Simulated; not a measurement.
# Calculated records

## Lattice dynamics of Be2C (Fm-3m)

Symmetry: Fm-3m, No. 225, cubic system. The conventional cell has a = 4.268 Å, b = 4.268 Å, c = 4.268 Å, α = 90.00°, β = 90.00°, γ = 90.00°. Nearest to Be lie 4 C at 1.85 Å. Nearest to C lie 8 Be at 1.85 Å. Farther neighbours are not listed.

```
method                                                  : DFT LDA, scalar-relativistic, plane waves, PAW; PAW set soft_1
program                                                 : unnamed code
settings of one run                                     : cutoff 420 eV, 12×12×12 k-mesh, 4×4×4 q-mesh, fixed occupations, PAW set soft 1
cost                                                    : 5 runs, 68 s in all on 4 threads of Intel Xeon Platinum 8488C (Sapphire Rapids), shared host (the runs of this entry)
notes                                                   : The database entry behind the starting cell differs from later determinations by our own check (0.1 to 0.3 % short, probably kX units). The program’s warnings: phonon interpolation lacks quadrupole term. The program warns that the interpolation holds no quadrupole term, so branches close to Γ can be off in this crystal. The PAW files were made for PBE and serve the other functionals too. With the macroscopic field of the longitudinal modes the top of the zone-centre spectrum lies at 965 cm⁻¹, against 722 cm⁻¹ without it. These are harmonic frequencies at zero temperature: [rest of the remark cut]
space group after relaxation (within 0.01 Å)            : Fm-3m
volume per atom                                         : 6.48 Å³
gap on the k-mesh                                       : 1.21 eV
highest optical mode at the zone centre (no LO-TO term) : 722 cm⁻¹
top of the zone-centre spectrum with the field          : 965 cm⁻¹
lowest optical zone-centre mode                         : 675 cm⁻¹
mean high-frequency dielectric constant                 : 6.84
mean static dielectric constant                         : 14.0
largest Born charge (third of the trace)                : -3.04 e
lowest mode on the q mesh (acoustic modes at Γ apart)   : 305 cm⁻¹
highest frequency on the path or at a solved wavevector : 990 cm⁻¹
zero-point energy per atom                              : 119 meV
heat capacity at 300 K                                  : 12.3 J/(mol atoms K)
vibrational entropy at 300 K                            : 6.05 J/(mol atoms K)
Debye temperature (second moment)                       : 1228 K
imaginary modes on the 4×4×4 q mesh                     : none
```

The structure is a minimum as far as tested: no mode is imaginary at the 8 irreducible wavevectors of the 4×4×4 mesh, and the softest away from the acoustic zeros lies at 305 cm⁻¹. Without the field, the optical modes at Γ span 675 to 722 cm⁻¹.

[Logs are printed without paths, hosts, clocks, repeated set-up lines and the standing remarks that a program may print on its own settings, such as how far it seeks lower states.]

[Hosts, paths, dates, database ids (printed as entryN), source tags and the programs' standing remarks are cut or masked in the printed files.]
